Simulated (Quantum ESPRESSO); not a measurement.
# KMnF3: parallel and opposed starts, part 3 of 3

Does KMnF3 prefer parallel or opposed moments, or none?

Quantum ESPRESSO 7.5; PBE with U = 4 eV on Mn d (ortho-atomic projectors); plane waves with GBRV 1.5 PBE potentials, no spin-orbit coupling.

So far, absolute magnetization (μB): step 2 (start 1: ferro +) 5.01.

**6. Run 5 (no spin polarisation)**

pw.in

```
&CONTROL
  calculation = 'scf'
  prefix = 'pwscf'
  outdir = './tmp'
  pseudo_dir = './pseudo'
  disk_io = 'nowf'
/
&SYSTEM
  ibrav = 0
  celldm(1) = 8
  nat = 5
  ntyp = 3
  ecutwfc = 40
  ecutrho = 280
  nbnd = 32
  occupations = 'smearing'
  smearing = 'fd'
  degauss = 0.00367493
/
&ELECTRONS
  conv_thr = 1d-08
  electron_maxstep = 150
  mixing_beta = 0.3
/
ATOMIC_SPECIES
K      39.0983 k_pbe_v1.4.uspp.F.UPF
Mn     54.9380 mn_pbe_v1.5.uspp.F.UPF
F      18.9984 f_pbe_v1.4.uspp.F.UPF
CELL_PARAMETERS alat
   0.9895787067368    0.0000000000000    0.0000000000000
   0.0000000000000    0.9895787067368    0.0000000000000
   0.0000000000000    0.0000000000000    0.9895787067368
ATOMIC_POSITIONS crystal
K       0.5000000000    0.5000000000    0.5000000000
Mn      0.0000000000    0.0000000000    0.0000000000
F       0.5000000000    0.0000000000    0.0000000000
F       0.0000000000    0.5000000000    0.0000000000
F       0.0000000000    0.0000000000    0.5000000000
K_POINTS automatic
6 6 6 0 0 0
HUBBARD {ortho-atomic}
U Mn-3d 4.0000
```

The run is started by

```
OMP_NUM_THREADS=1 mpirun -n 4 pw.x -nk 4 -in pw.in > pw.out
```

The program printed:

```text
     [... lines left out ...]
Program PWSCF v.7.5 starts
     [... lines left out ...]
     number of atoms/cell      =            5
     [... lines left out ...]
     number of electrons       =        45.00
     number of Kohn-Sham states=           32
     kinetic-energy cutoff     =      40.0000  Ry
     charge density cutoff     =     280.0000  Ry
     scf convergence threshold =      1.0E-08
     [... lines left out ...]
     48 Sym. Ops., with inversion, found
     [... lines left out ...]
     number of k points=    20  Fermi-Dirac smearing, width (Ry)=  0.0037
     [... lines left out ...]
     iteration # 10     ecut=    40.00 Ry     beta= 0.30
     [... lines left out ...]
     Tr[ns(  2)] =   5.48784
     [... lines left out ...]
     the Fermi energy is     5.7196 ev
!    total energy              =    -414.13351045 Ry
     estimated scf accuracy    <          4.0E-09 Ry
     smearing contrib. (-TS)   =      -0.00420279 Ry
     [... lines left out ...]
     convergence has been achieved in  10 iterations
```

Wall time 8.9 s (4 MPI ranks of Intel Xeon Platinum 8488C (Sapphire Rapids), shared host); peak memory 0.43 GiB; 34 s of CPU time.

Read from the output:

- smearing term TS: 0.05718 eV
- final state: non-magnetic (no spin polarisation)

**7. What a mistake does**

As a test, an input with a fault in it is run.

pw.in

```
&CONTROL
  calculation = 'scf'
  prefix = 'pwscf'
  outdir = './tmp'
  pseudo_dir = './pseudo'
  disk_io = 'nowf'
/
&SYSTEM
  ibrav = 0
  nat = 5
  ntyp = 3
  ecutwfc = 40
  ecutrho = 280
  nbnd = 34
  occupations = 'fixed'
  nspin = 2
  starting_magnetization(1) = 0
  starting_magnetization(2) = 0.3
  starting_magnetization(3) = 0
/
&ELECTRONS
  conv_thr = 1d-08
  electron_maxstep = 100
  mixing_beta = 0.3
/
ATOMIC_SPECIES
K      39.0983 k_pbe_v1.4.uspp.F.UPF
Mn     54.9380 mn_pbe_v1.5.uspp.F.UPF
F      18.9984 f_pbe_v1.4.uspp.F.UPF
CELL_PARAMETERS angstrom
   4.1893000000    0.0000000000    0.0000000000
   0.0000000000    4.1893000000    0.0000000000
   0.0000000000    0.0000000000    4.1893000000
ATOMIC_POSITIONS crystal
K       0.5000000000    0.5000000000    0.5000000000
Mn      0.0000000000    0.0000000000    0.0000000000
F       0.5000000000    0.0000000000    0.0000000000
F       0.0000000000    0.5000000000    0.0000000000
F       0.0000000000    0.0000000000    0.5000000000
K_POINTS automatic
6 6 6 0 0 0
HUBBARD {ortho-atomic}
U Mn-3d 4.0000
```

The program printed:

```text
     [... lines left out ...]
Program PWSCF v.7.5 starts
     Error in routine iosys (1):
     fixed occupations and lsda need tot_magnetization
 %%%%%%%%%%%%%%%%%%%%%%%%%%%%%%%%%%%%%%%%%%%%%%%%%%%%%%%%%%%%%%%%%%%%%%%%%%%%%%
     stopping ...
```

It took 0.82 s on 4 MPI ranks; peak memory 0.04 GiB.

The input was rejected at the start.

The program's message: “iosys (1): fixed occupations and lsda need tot_magnetization”

The fault put into the input: fixed occupations for a magnet without a total moment.

**8. The states side by side**

An order is kept where moments of 0.15 μB or more survive with the typed signs; meshes match where a doubled cell samples the same k points as the first cell.

Orders:

```
                       start        final state  typed order kept  energy over the lowest (meV a seeded atom)  largest site moment (μB)  net moment (μB a cell of the first run)  mesh matched  CPU time (s)
                     ferro +      ferromagnetic               yes                                       30.33                     4.228                                        5           yes         59.83
  antiferro q=(0,1/2,1/2) +-  antiferromagnetic               yes                                       9.235                     4.213                                        0           yes         293.2
antiferro q=(1/2,1/2,1/2) +-  antiferromagnetic               yes                                           0                     4.206                                        0           yes         205.8
    antiferro q=(0,0,1/2) +-  antiferromagnetic               yes                                       19.29                      4.22                                        0           yes         246.1
        no spin polarisation       non-magnetic                 -                                        4743                         0                                        0           yes         34.15
```

**9. Occupations of the corrected shells in the lowest state**

Occupations of the Hubbard shells:

```
block  type  shell  spin  electrons             occupation numbers
    3   Mn1     3d    up      4.984  0.994 0.994 0.999 0.999 0.999
    3   Mn1     3d  down     0.2282  0.025 0.025 0.025 0.077 0.077
    4   Mn2     3d    up     0.2282  0.025 0.025 0.025 0.077 0.077
    4   Mn2     3d  down      4.984  0.994 0.994 0.999 0.999 0.999
```

**10. What came out**

| Property | Result |
| --- | --- |
| lowest state found | antiferromagnetic (from antiferro q=(1/2,1/2,1/2) +-) |
| largest site moment | 4.21 μB |
| next state with moments | antiferromagnetic, 9.23 meV a seeded atom higher |
| state without moments (under the same U) | 4743 meV a seeded atom higher |

**Reading.** Under a U the spinless run pays the Hubbard penalty of a partly filled shell, so its energy overstates what forming the moments gains. This is the lowest of 5 collinear or spinless starts, no proof of the ground state.

[Logs and program files are shortened in this print: banners, set-up blocks, solver, clock and traceback lines can be left out without a mark of their own.]

[Logs are printed without paths, hosts, clocks, repeated set-up lines and the standing remarks that a program may print on its own settings, such as how far it seeks lower states.]

[Hosts, paths, dates, database ids (printed as entryN), source tags and the programs' standing remarks are cut or masked in the printed files.]

[Where a cell is said to come from a database of computed structures, the database is the Materials Project.]
